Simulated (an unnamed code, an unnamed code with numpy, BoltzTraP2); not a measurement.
# How the level of theory moves the band edges of CdSe (Cadmoselite), part 2 of 2

Wanted: gap, extrema and masses of CdSe (Cadmoselite) under several levels of theory at one cell.

unnamed code; DFT PBEsol, scalar-relativistic, plane waves, PAW (the session's first sound run).

So far, gap on the ground-state mesh (eV): step 2 (the cell as tabulated, PBEsol) 0.541; step 7 (effective masses, PBE) 0.668; step 8 (ground state, r2SCAN) 1.17; step 9 (effective masses, r2SCAN) 1.17; step 10 (ground state, PBEsol with spin–orbit coupling, PBEsol spin-orbit) 0.422.

The database entry behind the starting cell differs from later determinations by our own check (inner coordinate of an old entry), so it need not match the best structure at ambient conditions.

**11. Curvature at the band edges, PBEsol with spin–orbit coupling (continued)**

Principal masses from central differences at 0.008 and 0.03 1/Å; none where several bands meet, where no mass tensor could be fitted or where the gap at the point is too small for a parabola; none for the valence maximum, since another band lies close below it and the curvature changes within a few kT or between the two step lengths. Band extrema:

| band | point | k1 | k2 | k3 | valleys in the zone | degeneracy | E - E_VBM (eV) | direct gap there (eV) | m1 (m_e) | m2 (m_e) | m3 (m_e) | DOS mass of one valley (m_e) | conductivity mass (m_e) | non-parabolicity (1/eV) |
| --- | --- | --- | --- | --- | --- | --- | --- | --- | --- | --- | --- | --- | --- | --- |
| conduction | Γ | 0 | 0 | 0 | 1 | 2 | 0.4223 | 0.4223 | 0.0496 | 0.0512 | 0.0512 | 0.0507 | 0.0506 | 1.9 |
| valence | Γ | 0 | 0 | 0 | 1 | 2 | 0 | 0.4223 | - | - | - | - | - | - |

The gap goes from 0.54 eV at the first level to 0.42 eV, with spin–orbit coupling as the only change.

**12. Self-consistent run, r2SCAN with spin–orbit coupling**

The same cell under r2SCAN with spin–orbit coupling, with the cutoff that its files recommend.

This step: DFT r2SCAN, spin-orbit coupling, plane waves, PAW (unnamed code).

Input file input.yaml:

```yaml
crystal:
  lattice:
    - [4.2999998636, 0.0, 0.0]
    - [-2.1499999318, 3.7239091181, 0.0]
    - [0.0, 0.0, 7.02]
  atoms:
    - { symbol: Cd, position: [0.3333333333, 0.6666666667, 0.0046827954] }
    - { symbol: Cd, position: [0.6666666667, 0.3333333333, 0.5046827954] }
    - { symbol: Se, position: [0.3333333333, 0.6666666667, 0.3803172046] }
    - { symbol: Se, position: [0.6666666667, 0.3333333333, 0.8803172046] }
kpoints:
  mp_grid: { grid: [9, 9, 6] }
hamiltonian:
  xc: r2scan
  pseudopotentials: { kind: paw_fr }
scf:
  occupations: { method: gaussian, width: 0.01 }
output:
  forces: true
  stress: true
  eigenvalues: true
  populations: true
  write_density: true
  write_potential: true
  elf: true
  volumetric_format: npy
magnetization:
  noncollinear: true
  spin_orbit: true
```

On the command line:

```bash
$ dft run input.yaml --threads 4 --pin off --max-ram 9216MiB --backend cpu --events-out ev --progress --plain --runs-dir out
```

It took 78 s on 4 threads of Arm Neoverse V2, shared host; peak memory 1.9 GiB.

Numbers from this step:

* free energy: -27472.9393 eV
* pressure: 1.422 GPa
* energy per atom: -6868.2348 eV
* gap on the ground-state mesh: 1.052 eV
* direct gap on the ground-state mesh: 1.052 eV

Between step 8 and this run (r2SCAN spin-orbit) the value for the gap on the ground-state mesh moves from 1.17 eV to 1.05 eV.

**13. Curvature at the band edges, r2SCAN with spin–orbit coupling**

The geometry of step 11 again, with the functional and the cutoff changed.

input.yaml, the sections that differ from step 12:

```yaml
scf:
  occupations: { method: gaussian, width: 0.01 }
  n_extra_bands: 20
output:
  eigenvalues: true
  eigenstates:
    kpoints:
      - [0.0, 0.0, 0.0]
      - [0.00547493, -0.002737465, 0.0]
      - [0.0, 0.004741428, 0.0]
      - [0.0, 0.0, 0.008938142]
      - [0.00387136, 0.001417016, 0.0]
      - [0.00387136, -0.005288376, 0.0]
      - [0.00387136, -0.00193568, 0.006320221]
      - [0.00387136, -0.00193568, -0.006320221]
      [... 98 more points cut here ...]
checkpoint:
  read: start.run
  write: ck
  compress: false
  write_wavefunctions: false
  write_every: 100000
# crystal, kpoints, hamiltonian, magnetization: as in step 12
```

Wall time 2.5 min (4 threads); peak memory 2 GiB.

This step gave:

```yaml
gap: 1.052 eV
valence_splittings: 0.0307, 0.372 eV below the top, at the valence-band maximum
least_direct_gap_at_the_extrema: 1.052 eV
```

Principal masses from central differences at 0.008 and 0.03 1/Å; none where several bands meet, where no mass tensor could be fitted or where the gap at the point is too small for a parabola; none for the valence maximum, since another band lies close below it and the curvature changes within a few kT or between the two step lengths. Band extrema:

| band | point | k1 | k2 | k3 | valleys in the zone | degeneracy | E - E_VBM (eV) | direct gap there (eV) | m1 (m_e) | m2 (m_e) | m3 (m_e) | DOS mass of one valley (m_e) | conductivity mass (m_e) | non-parabolicity (1/eV) |
| --- | --- | --- | --- | --- | --- | --- | --- | --- | --- | --- | --- | --- | --- | --- |
| conduction | Γ | 0 | 0 | 0 | 1 | 2 | 1.052 | 1.052 | 0.0939 | 0.101 | 0.101 | 0.0988 | 0.0987 | 0.84 |
| valence | Γ | 0 | 0 | 0 | 1 | 2 | 0 | 1.052 | - | - | - | - | - | - |

The gap goes from 0.54 eV at the first level to 1.05 eV.

**14. The levels side by side**

This step: a comparison of the levels above (unnamed code with numpy post-processing).

Conductivity masses. Electrons: from the curvature at the edge. Holes: thermal values at 300 K, over all valleys and branches. CPU times add up the ground-state, band and mass runs of each level on shared hosts; where the first level's ground state is a relaxation, they do not compare like with like.

| level | gap (eV) | VBM | CBM | electron conductivity mass (mₑ) | hole conductivity mass (mₑ) | CPU (s) |
| --- | --- | --- | --- | --- | --- | --- |
| PBEsol, PAW | 0.540 | Γ | Γ | 0.0546 | 1.1 | 235 |
| LDA, PAW | 0.388 | Γ | Γ | 0.0409 | 1.09 | 171 |
| PBE, PAW | 0.668 | Γ | Γ | 0.0659 | 1.12 | 171 |
| r2SCAN, PAW | 1.167 | Γ | Γ | 0.1 | 1.13 | 253 |
| PBEsol, spin-orbit coupling, PAW | 0.422 | Γ | Γ | 0.0506 | 0.952 | 1001 |
| r2SCAN, spin-orbit coupling, PAW | 1.052 | Γ | Γ | 0.0987 | 0.964 | 1606 |

**15. Results**

```
PBEsol, PAW                      : gap 0.54 eV, Γ to Γ, electron conductivity mass 0.0546 mₑ
LDA, PAW                         : gap 0.39 eV, Γ to Γ, electron conductivity mass 0.0409 mₑ
PBE, PAW                         : gap 0.67 eV, Γ to Γ, electron conductivity mass 0.0659 mₑ
r2SCAN, PAW                      : gap 1.17 eV, Γ to Γ, electron conductivity mass 0.1 mₑ
PBEsol, spin-orbit coupling, PAW : gap 0.42 eV, Γ to Γ, electron conductivity mass 0.0506 mₑ
r2SCAN, spin-orbit coupling, PAW : gap 1.05 eV, Γ to Γ, electron conductivity mass 0.0987 mₑ
```

In words: The electron mass follows the gap, from 0.041 to 0.1 mₑ, so it needs a level that gets the gap right. At the common cell the levels leave pressures from -1.9 to 2.9 GPa; each relaxed on its own would give another gap. Spin–orbit coupling changes the gap by -0.12 eV. The widest gap comes from a level without spin–orbit coupling, which acts on the edges that have heavy-atom p or d character. Every level here is semilocal, and such functionals tend to give gaps that are too small, so their spread is no measure of the error. All levels share one cell, so the differences come from the level of theory, with the cutoffs and files that go with it.

[Launcher and loader lines and one remark on files are left out of these logs.]

[Logs are printed without paths, hosts, clocks, repeated set-up lines and the standing remarks that a program may print on its own settings, such as how far it seeks lower states.]

[Hosts, paths, dates, database ids (printed as entryN), source tags and the programs' standing remarks are cut or masked in the printed files.]
